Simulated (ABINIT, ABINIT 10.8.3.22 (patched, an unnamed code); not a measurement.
# How the form of the self-energy moves the gap of KMgH3 (Pm-3m)

Aim: compare treatments of exchange, screening and correlation for the gap of KMgH3 (Pm-3m).

Program: ABINIT 10.8.3.22 (patched build). Level of theory: LDA and many-body steps on it, plane waves. Results are calculated unless marked as measured.

## 1. Starting point

It takes space group Pm-3m (No. 221, cubic). Conventional cell: a = 4.025 Å, b = 4.025 Å, c = 4.025 Å, α = 90.00°, β = 90.00°, γ = 90.00°. Nearest to K lie 12 H at 2.85 Å. Nearest to Mg lie 6 H at 2.01 Å. H has 2 Mg at 2.01 Å and 8 H at 2.85 Å and 4 K at 2.85 Å nearest. Farther neighbours are not listed.

The cell and positions come from the Crystallography Open Database and are kept as given unless a step says otherwise.

## 2. Empty states on the mesh, 2×2×2 mesh, 126 bands

This step: ABINIT 10.8.3.22 (patched build); DFT, LDA, plane waves, norm-conserving pseudopotentials.

The sums over transitions need many empty states on a uniform mesh; this step solves for them.

Input file run.abi:

```
acell 3*1.0 Angstrom
rprim 
  4.025000000000 0.000000000000 0.000000000000
  0.000000000000 4.025000000000 0.000000000000
  0.000000000000 0.000000000000 4.025000000000
ntypat 3
znucl 19 12 1
natom 5
typat 1 2 3 3 3
xred 
  0.000000000000 0.000000000000 0.000000000000
  0.500000000000 0.500000000000 0.500000000000
  0.000000000000 0.500000000000 0.500000000000
  0.500000000000 0.000000000000 0.500000000000
  0.500000000000 0.500000000000 0.000000000000
pp_dirpath "pseudos"
pseudos "K.upf, Mg.upf, H.upf"
ecut 38
ngkpt 2 2 2
nshiftk 1
shiftk 0 0 0
kptopt 1
chksymbreak 0
iscf -2
irdden 1
istwfk *1
nband 126
nbdbuf 10
tolwfr 1e-09
nstep 60
prtvol 0
indata_prefix "in"
outdata_prefix "out"
tmpdata_prefix "tmp"
```

On the command line:

```sh
abinit run.abi > log
```

Numbers of over 12 decimals in the logs are rounded to 6 here.

The program printed:

```text
.Version 10.8.3.22 of ABINIT. v10.8.2 released Aug 2026.

 Symmetries : space group Pm -3 m (#221); Bravais cP (primitive cubic)
[... echo of the input left out ...]
== DATASET  1 ==================================================================
-   mpi_nproc: 1, omp_nthreads: -1 (-1 if OMP is not activated)

--- !DatasetInfo
iteration_state: {dtset: 1, }
dimensions: {natom: 5, nkpt: 4, mband: 126, nsppol: 1, nspinor: 1, nspden: 1, mpw: 4950, }
cutoff_energies: {ecut:  38.0, pawecutdg:  -1.0, }
[...]
2.64519    2.64519    2.67729    2.67729    2.71196    2.71196    2.71196    2.75776
   2.75776    2.75776    2.77217    2.79156    2.79156    2.87155    2.87156    2.87156
   2.90677    2.90679    2.90702    2.91785    2.94454    2.94626
 prteigrs : prtvol=0 or 1, do not print more k-points.

== END DATASET(S) ==============================================================
================================================================================

 -outvars: echo values of variables after computation  --------
            nband         126
             nkpt           4
          spgroup         221
 [... the other variables as echoed above ...]

 Calculation completed.
```

The job ended after 64 s (1 MPI rank of Arm Neoverse V1, shared host; peak memory 0.11 GiB).

Numbers from this step:

```
gap                                                           : 2.048 eV
k of the valence top                                          : 0.5, 0, 0
k of the conduction bottom                                    : 0.5, 0.5, 0.5
least direct gap                                              : 4.216 eV
k points computed                                             : 4
lowest point of the top converged band, above the valence top : 70.7572 eV
```

On this mesh the gap is 2.048 eV.

The density comes from a self-consistent run that is not shown.

## 3. Screening, 2×2×2 mesh, 54 bands, screening to 114.3 eV

The RPA dielectric matrix is built and inverted for each q.

This step: RPA screening on LDA, plane waves, norm-conserving pseudopotentials.

run.abi, as its differences from that of step 2:

```diff
@@ -23,10 +23,11 @@
 chksymbreak 0
-iscf -2
-irdden 1
 istwfk *1
-nband 126
-nbdbuf 10
-tolwfr 1e-09
-nstep 60
-prtvol 0
+occopt 1
+irdwfk 1
+optdriver 3
+nband 54
+ecuteps 4.2
+inclvkb 2
+awtr 1
+symchi 1
 indata_prefix "in"
```

On the command line:

```sh
abinit run.abi > log
```

The program printed:

```text
.Version 10.8.3.22 of ABINIT. v10.8.2 released Aug 2026.

 Symmetries : space group Pm -3 m (#221); Bravais cP (primitive cubic)
[... echo of the input left out ...]
== DATASET  1 ==================================================================
-   mpi_nproc: 1, omp_nthreads: -1 (-1 if OMP is not activated)

--- !DatasetInfo
iteration_state: {dtset: 1, }
dimensions: {natom: 5, nkpt: 4, mband: 54, nsppol: 1, nspinor: 1, nspden: 1, mpw: 4950, }
cutoff_energies: {ecut:  38.0, pawecutdg:  -1.0, }
electrons: {nelect:   2.20000000E+01, charge:   0.00000000E+00, occopt:   1.00000000E+00, tsmear:   1.00000000E-02, }

 SCREENING: Calculation of the susceptibility and dielectric matrices

 Based on a program developped by R.W. Godby, V. Olevano, G. Onida, and L. Reining.
 Incorporated in ABINIT by V. Olevano, G.-M. Rignanese, and M. Torrent.
.Using double precision arithmetic ; gwpc =  8

[... cell and pseudopotentials left out ...]
--------------------------------------------------------------------------------

 ==== K-mesh for the wavefunctions ====
 Number of points in the irreducible wedge :     4
[... list of points left out ...]
 Together with 48 symmetry operations and time-reversal symmetry
 yields     8 points in the full Brillouin Zone.

 ==== Q-mesh for the screening function ====
 Number of points in the irreducible wedge :     4
[... list of points left out ...]
 Together with 48 symmetry operations and time-reversal symmetry
 yields     8 points in the full Brillouin Zone.

 setmesh: FFT mesh size selected  =    27x   27x   27
          total number of points  =        19683

 vcoul_init : cutoff-mode = AUXILIARY_FUNCTION
 q-points for optical limit:   1
     1)      0.000010    0.000020    0.000030

- screening: taking advantage of time-reversal symmetry
- Maximum band index for partially occupied states nbvw = 11
- Remaining bands to be divided among processors   nbcw = 43
- Number of bands treated by each node ~43

 Number of electrons calculated from density =   22.0000; Expected =   22.0000
 average of density, n =  0.049995
 r_s =    1.6839
 omega_plasma =   21.5685 [eV]

 calculating chi0 at frequencies [eV] :
  1    0.000000E+00    0.000000E+00
  2    0.000000E+00    2.156849E+01

--------------------------------------------------------------------------------
  q-point number  1        q = ( 0.000000, 0.000000, 0.000000) [r.l.u.]
--------------------------------------------------------------------------------
[... chi0 elements left out ...]
 For q-point:  0.000010 0.000020 0.000030
  dielectric constant =   4.3774
  dielectric constant without local fields =   4.9156

  Average fulfillment of the sum rule on Im[epsilon] for q-point    1 :     44.37  [%]
[... wings left out ...]
  q-point number  2        q = ( 0.500000, 0.000000, 0.000000) [r.l.u.]
--------------------------------------------------------------------------------
[... chi0 elements left out ...]
  Average fulfillment of the sum rule on Im[epsilon] for q-point    2 :     51.36  [%]

 [... 2 further q-points ...]
```

Wall time 8.2 s (1 MPI rank); peak memory 0.17 GiB.

This step gave:

| Property | Result |
| --- | --- |
| ε∞ with local fields, on this mesh, along the program's q direction | 4.377 |
| the same without local fields | 4.916 |
| plasma frequency | 21.57 eV |
| plane waves in the screening matrix | 179 |

Local fields lower ε∞ by 11 %. On a Γ-centred mesh this coarse the value itself is usually too large, while a short band sum pulls it down.

## 4. G0W0, Godby-Needs plasmon pole

The self-energy is evaluated for the states that the input lists, and the levels follow from it, in one-shot runs by the linearised quasiparticle equation.

This step: G0W0 on LDA, plane waves, norm-conserving pseudopotentials.

run.abi, as its differences from that of step 3:

```diff
@@ -26,8 +26,19 @@
 irdwfk 1
-optdriver 3
+optdriver 4
 nband 54
+gwcalctyp 0
+ecutsigx 38
+symsigma 1
+nkptgw 3
+kptgw 
+  0.5000000000 0.0000000000 0.0000000000
+  0.5000000000 0.5000000000 0.5000000000
+  0.0000000000 0.0000000000 0.0000000000
+bdgw 
+  10 13
+  9 15
+  10 14
 ecuteps 4.2
-inclvkb 2
-awtr 1
-symchi 1
+irdscr 1
+ppmodel 1
 indata_prefix "in"
```

On the command line:

```sh
abinit run.abi > log
```

The program printed:

```text
.Version 10.8.3.22 of ABINIT. v10.8.2 released Aug 2026.

 Symmetries : space group Pm -3 m (#221); Bravais cP (primitive cubic)
[... echo of the input left out ...]
== DATASET  1 ==================================================================
-   mpi_nproc: 1, omp_nthreads: -1 (-1 if OMP is not activated)

--- !DatasetInfo
iteration_state: {dtset: 1, }
dimensions: {natom: 5, nkpt: 4, mband: 54, nsppol: 1, nspinor: 1, nspden: 1, mpw: 4950, }
cutoff_energies: {ecut:  38.0, pawecutdg:  -1.0, }
electrons: {nelect:   2.20000000E+01, charge:   0.00000000E+00, occopt:   1.00000000E+00, tsmear:   1.00000000E-02, }

 SIGMA: Calculation of the GW corrections

 Based on a program developped by R.W. Godby, V. Olevano, G. Onida, and L. Reining.
 Incorporated in ABINIT by V. Olevano, G.-M. Rignanese, and M. Torrent.
.Using double precision arithmetic ; gwpc =  8

[... cell and pseudopotentials left out ...]
--------------------------------------------------------------------------------

 ==== K-mesh for the wavefunctions ====
 Number of points in the irreducible wedge :     4
[... list of points left out ...]
 Together with 48 symmetry operations and time-reversal symmetry
 yields     8 points in the full Brillouin Zone.

 ==== Q-mesh for screening function ====
 Number of points in the irreducible wedge :     4
[... list of points left out ...]
 Together with 48 symmetry operations and time-reversal symmetry
 yields     8 points in the full Brillouin Zone.

 vcoul_init : cutoff-mode = AUXILIARY_FUNCTION
 q-points for optical limit:   1
     1)      0.000010    0.000020    0.000030
 setmesh: FFT mesh size selected  =    45x   45x   45
          total number of points  =        91125

 Number of electrons calculated from density =   22.0000; Expected =   22.0000
 average of density, n =  0.049995
 r_s =    1.6839
 omega_plasma =   21.5685 [eV]

 === KS Band Gaps ===
  >>>> For spin  1
   Minimum direct gap =   4.2158 [eV], located at k-point      :   0.5000  0.5000  0.5000
   Fundamental gap    =   2.0485 [eV], Top of valence bands at :   0.5000  0.0000  0.0000
                                       Bottom of conduction at :   0.5000  0.5000  0.5000
 SIGMA fundamental parameters:
 PLASMON POLE MODEL  1
 number of plane-waves for SigmaX                 4945
 number of plane-waves for SigmaC and W            179
 number of plane-waves for wavefunctions          4945
 number of bands                                    54
 number of independent spin polarizations            1
 number of spinorial components                      1
 number of k-points in IBZ                           4
 number of q-points in IBZ                           4
 number of symmetry operations                      48
 number of k-points in BZ                            8
 number of q-points in BZ                            8
 number of frequencies for dSigma/dE                 9
 frequency step for dSigma/dE [eV]                0.25
 number of omega for Sigma on real axis              0
 max omega for Sigma on real axis  [eV]           0.00
 zcut for avoiding poles [eV]                     0.10

 EPSILON^-1 parameters (SCR file):
 dimension of the eps^-1 matrix on file            179
 dimension of the eps^-1 matrix used               179
 number of plane-waves for wavefunctions          4945
 number of bands                                    54
 number of q-points in IBZ                           4
 number of frequencies                               2
 number of real frequencies                          1
 number of imag frequencies                          1

 matrix elements of self-energy operator (all in [eV])

 Perturbative Calculation

--- !SelfEnergy_ee
iteration_state: {dtset: 1, }
kpoint     : [   0.500,    0.000,    0.000, ]
spin       : 1
KS_gap     :    5.054
QP_gap     :    7.492
Delta_QP_KS:    2.437
data: !SigmaeeData |
     Band     E0 <VxcDFT>   SigX SigC(E0)      Z dSigC/dE  Sig(E)    E-E0       E
       10  -1.018 -10.065 -13.670   2.441   0.779  -0.284 -10.972  -0.907  -1.925
       11   1.864 -11.059 -14.320   2.148   0.786  -0.272 -11.934  -0.875   0.989
       12   6.918  -9.618  -4.223  -3.482   0.817  -0.224  -8.056   1.562   8.481
       13   6.918  -9.618  -4.223  -3.482   0.817  -0.224  -8.056   1.562   8.481

--- !SelfEnergy_ee
iteration_state: {dtset: 1, }
kpoint     : [   0.500,    0.500,    0.500, ]
spin       : 1
KS_gap     :    4.216
QP_gap     :    6.400
Delta_QP_KS:    2.184
data: !SigmaeeData |
     Band     E0 <VxcDFT>   SigX SigC(E0)      Z dSigC/dE  Sig(E)    E-E0       E
        9  -0.303 -10.514 -14.164   2.443   0.775  -0.290 -11.450  -0.936  -1.240
       10  -0.303 -10.514 -14.164   2.443   0.775  -0.290 -11.450  -0.936  -1.240
[...]
--- !SelfEnergy_ee
iteration_state: {dtset: 1, }
kpoint     : [   0.000,    0.000,    0.000, ]
spin       : 1
KS_gap     :    5.981
QP_gap     :    8.115
Delta_QP_KS:    2.134
data: !SigmaeeData |
     Band     E0 <VxcDFT>   SigX SigC(E0)      Z dSigC/dE  Sig(E)    E-E0       E
[...]
12   7.350  -9.313  -4.160  -3.557   0.814  -0.229  -8.014   1.298   8.649
       13   7.350  -9.313  -4.160  -3.557   0.814  -0.229  -8.014   1.298   8.649
       14   7.350  -9.313  -4.160  -3.557   0.814  -0.229  -8.014   1.298   8.649

== END DATASET(S) ==============================================================
================================================================================

 -outvars: echo values of variables after computation  --------
           etotal      0.0000000000E+00
            nband          54
             nkpt           4
          spgroup         221
 [... the other variables as echoed above ...]

 Calculation completed.
```

It took 10 s on 1 MPI rank; peak memory 0.21 GiB.

Numbers from this step:

```yaml
g0w0_gap_on_the_points_computed: 4.172 eV
starting_gap_on_the_mesh: 2.048 eV
k_of_the_valence_top: 0.5, 0, 0
k_of_the_conduction_bottom: 0.5, 0.5, 0.5
z_at_the_valence_top: 0.786
z_at_the_conduction_bottom: 0.818
least_direct_g0w0_gap_on_the_computed_points: 6.401 eV
```

The gap on the mesh goes from 2.05 eV to 4.17 eV, a correction of +2.12 eV.

## 5. G0W0, Hybertsen-Louie plasmon pole

run.abi, as its differences from that of step 4:

```diff
@@ -42,3 +42,3 @@
 irdscr 1
-ppmodel 1
+ppmodel 2
 indata_prefix "in"
```

On the command line:

```sh
abinit run.abi > log
```

The program printed:

```text
.Version 10.8.3.22 of ABINIT. v10.8.2 released Aug 2026.

 Symmetries : space group Pm -3 m (#221); Bravais cP (primitive cubic)
[... echo of the input left out ...]
== DATASET  1 ==================================================================
-   mpi_nproc: 1, omp_nthreads: -1 (-1 if OMP is not activated)

--- !DatasetInfo
iteration_state: {dtset: 1, }
dimensions: {natom: 5, nkpt: 4, mband: 54, nsppol: 1, nspinor: 1, nspden: 1, mpw: 4950, }
cutoff_energies: {ecut:  38.0, pawecutdg:  -1.0, }
electrons: {nelect:   2.20000000E+01, charge:   0.00000000E+00, occopt:   1.00000000E+00, tsmear:   1.00000000E-02, }

 SIGMA: Calculation of the GW corrections

 Based on a program developped by R.W. Godby, V. Olevano, G. Onida, and L. Reining.
 Incorporated in ABINIT by V. Olevano, G.-M. Rignanese, and M. Torrent.
.Using double precision arithmetic ; gwpc =  8

[... cell and pseudopotentials left out ...]
--------------------------------------------------------------------------------

 ==== K-mesh for the wavefunctions ====
 Number of points in the irreducible wedge :     4
[... list of points left out ...]
 Together with 48 symmetry operations and time-reversal symmetry
 yields     8 points in the full Brillouin Zone.

 ==== Q-mesh for screening function ====
 Number of points in the irreducible wedge :     4
[... list of points left out ...]
 Together with 48 symmetry operations and time-reversal symmetry
 yields     8 points in the full Brillouin Zone.

 vcoul_init : cutoff-mode = AUXILIARY_FUNCTION
 q-points for optical limit:   1
     1)      0.000010    0.000020    0.000030
 setmesh: FFT mesh size selected  =    45x   45x   45
          total number of points  =        91125

 Number of electrons calculated from density =   22.0000; Expected =   22.0000
[...]
number of plane-waves for wavefunctions          4945
 number of bands                                    54
 number of q-points in IBZ                           4
 number of frequencies                               2
 number of real frequencies                          1
 number of imag frequencies                          1

 matrix elements of self-energy operator (all in [eV])

 Perturbative Calculation

--- !SelfEnergy_ee
iteration_state: {dtset: 1, }
kpoint     : [   0.500,    0.000,    0.000, ]
spin       : 1
KS_gap     :    5.054
QP_gap     :    7.504
Delta_QP_KS:    2.450
data: !SigmaeeData |
     Band     E0 <VxcDFT>   SigX SigC(E0)      Z dSigC/dE  Sig(E)    E-E0       E
       10  -1.018 -10.065 -13.670   2.132   0.854  -0.171 -11.323  -1.257  -2.275
       11   1.864 -11.059 -14.320   2.052   0.861  -0.162 -12.099  -1.041   0.823
       12   6.918  -9.618  -4.223  -3.775   0.870  -0.150  -8.209   1.409   8.327
[...]
--- !SelfEnergy_ee
iteration_state: {dtset: 1, }
kpoint     : [   0.500,    0.500,    0.500, ]
spin       : 1
KS_gap     :    4.216
QP_gap     :    6.280
Delta_QP_KS:    2.065
data: !SigmaeeData |
     Band     E0 <VxcDFT>   SigX SigC(E0)      Z dSigC/dE  Sig(E)    E-E0       E
[...]
--- !SelfEnergy_ee
iteration_state: {dtset: 1, }
kpoint     : [   0.000,    0.000,    0.000, ]
spin       : 1
KS_gap     :    5.981
QP_gap     :    8.163
Delta_QP_KS:    2.182
data: !SigmaeeData |
     Band     E0 <VxcDFT>   SigX SigC(E0)      Z dSigC/dE  Sig(E)    E-E0       E
[...]
13   7.350  -9.313  -4.160  -3.856   0.868  -0.153  -8.188   1.125   8.475
       14   7.350  -9.313  -4.160  -3.856   0.868  -0.153  -8.188   1.125   8.475

== END DATASET(S) ==============================================================
================================================================================

 -outvars: echo values of variables after computation  --------
           etotal      0.0000000000E+00
            nband          54
             nkpt           4
          spgroup         221
 [... the other variables as echoed above ...]

 Calculation completed.
```

The job ended after 9.8 s (1 MPI rank; peak memory 0.21 GiB).

Numbers from this step:

- G0W0 gap on the points computed: 3.953 eV
- starting gap on the mesh: 2.048 eV
- k of the valence top: 0.5, 0, 0
- k of the conduction bottom: 0.5, 0.5, 0.5
- Z at the valence top: 0.861
- Z at the conduction bottom: 0.868
- least direct G0W0 gap on the computed points: 6.280 eV

Against G0W0 in ABINIT (2×2×2 mesh, 54 bands, screening to 114.3 eV, Godby-Needs plasmon pole), the gap moves by −0.219 eV.

## 6. G0W0, Engel-Farid plasmon pole

run.abi, as its differences from that of step 5:

```diff
@@ -42,3 +42,3 @@
 irdscr 1
-ppmodel 2
+ppmodel 4
 indata_prefix "in"
```

On the command line:

```sh
abinit run.abi > log
```

The program printed:

```text
.Version 10.8.3.22 of ABINIT. v10.8.2 released Aug 2026.

 Symmetries : space group Pm -3 m (#221); Bravais cP (primitive cubic)
[... echo of the input left out ...]
== DATASET  1 ==================================================================
-   mpi_nproc: 1, omp_nthreads: -1 (-1 if OMP is not activated)

--- !DatasetInfo
iteration_state: {dtset: 1, }
dimensions: {natom: 5, nkpt: 4, mband: 54, nsppol: 1, nspinor: 1, nspden: 1, mpw: 4950, }
cutoff_energies: {ecut:  38.0, pawecutdg:  -1.0, }
[...]
Band     E0 <VxcDFT>   SigX SigC(E0)      Z dSigC/dE  Sig(E)    E-E0       E
[...]
13   7.350  -9.313  -4.160  -3.620   0.825  -0.212  -8.048   1.265   8.615
       14   7.350  -9.313  -4.160  -3.620   0.825  -0.212  -8.048   1.265   8.615

== END DATASET(S) ==============================================================
================================================================================

 -outvars: echo values of variables after computation  --------
           etotal      0.0000000000E+00
            nband          54
             nkpt           4
          spgroup         221
 [... the other variables as echoed above ...]

 Calculation completed.
```

Wall time 6 s (1 MPI rank); peak memory 0.2 GiB.

Numbers from this step:

```
G0W0 gap on the points computed              : 4.156 eV
starting gap on the mesh                     : 2.048 eV
k of the valence top                         : 0.5, 0, 0
k of the conduction bottom                   : 0.5, 0.5, 0.5
least direct G0W0 gap on the computed points : 6.419 eV
```

Against G0W0 in ABINIT (2×2×2 mesh, 54 bands, screening to 114.3 eV, Godby-Needs plasmon pole), the gap moves by −0.016 eV.

(Part 1 of 2 ends here.)

[Paths, hosts, dates, memory and timing lines, banners, echoed tables and standing remarks are left out of the program output.]

[Logs are printed without paths, hosts, clocks, repeated set-up lines and the standing remarks that a program may print on its own settings, such as how far it seeks lower states.]

[Runs of the session that timed out or met a known fault of the program may be left out.]

[Hosts, paths, dates, database ids (printed as entryN), source tags and the programs' standing remarks are cut or masked in the printed files.]

[G0W0 gaps are taken among the corrected bands and points alone; a level outside them can change the order at an edge.]

[Where the unnamed code stands beside ABINIT at settings called matched, ABINIT's density can come from a denser mesh and the files from another edition; pairs whose starting gaps differed by over 0.03 eV were left out, so agreement reads better than it is.]
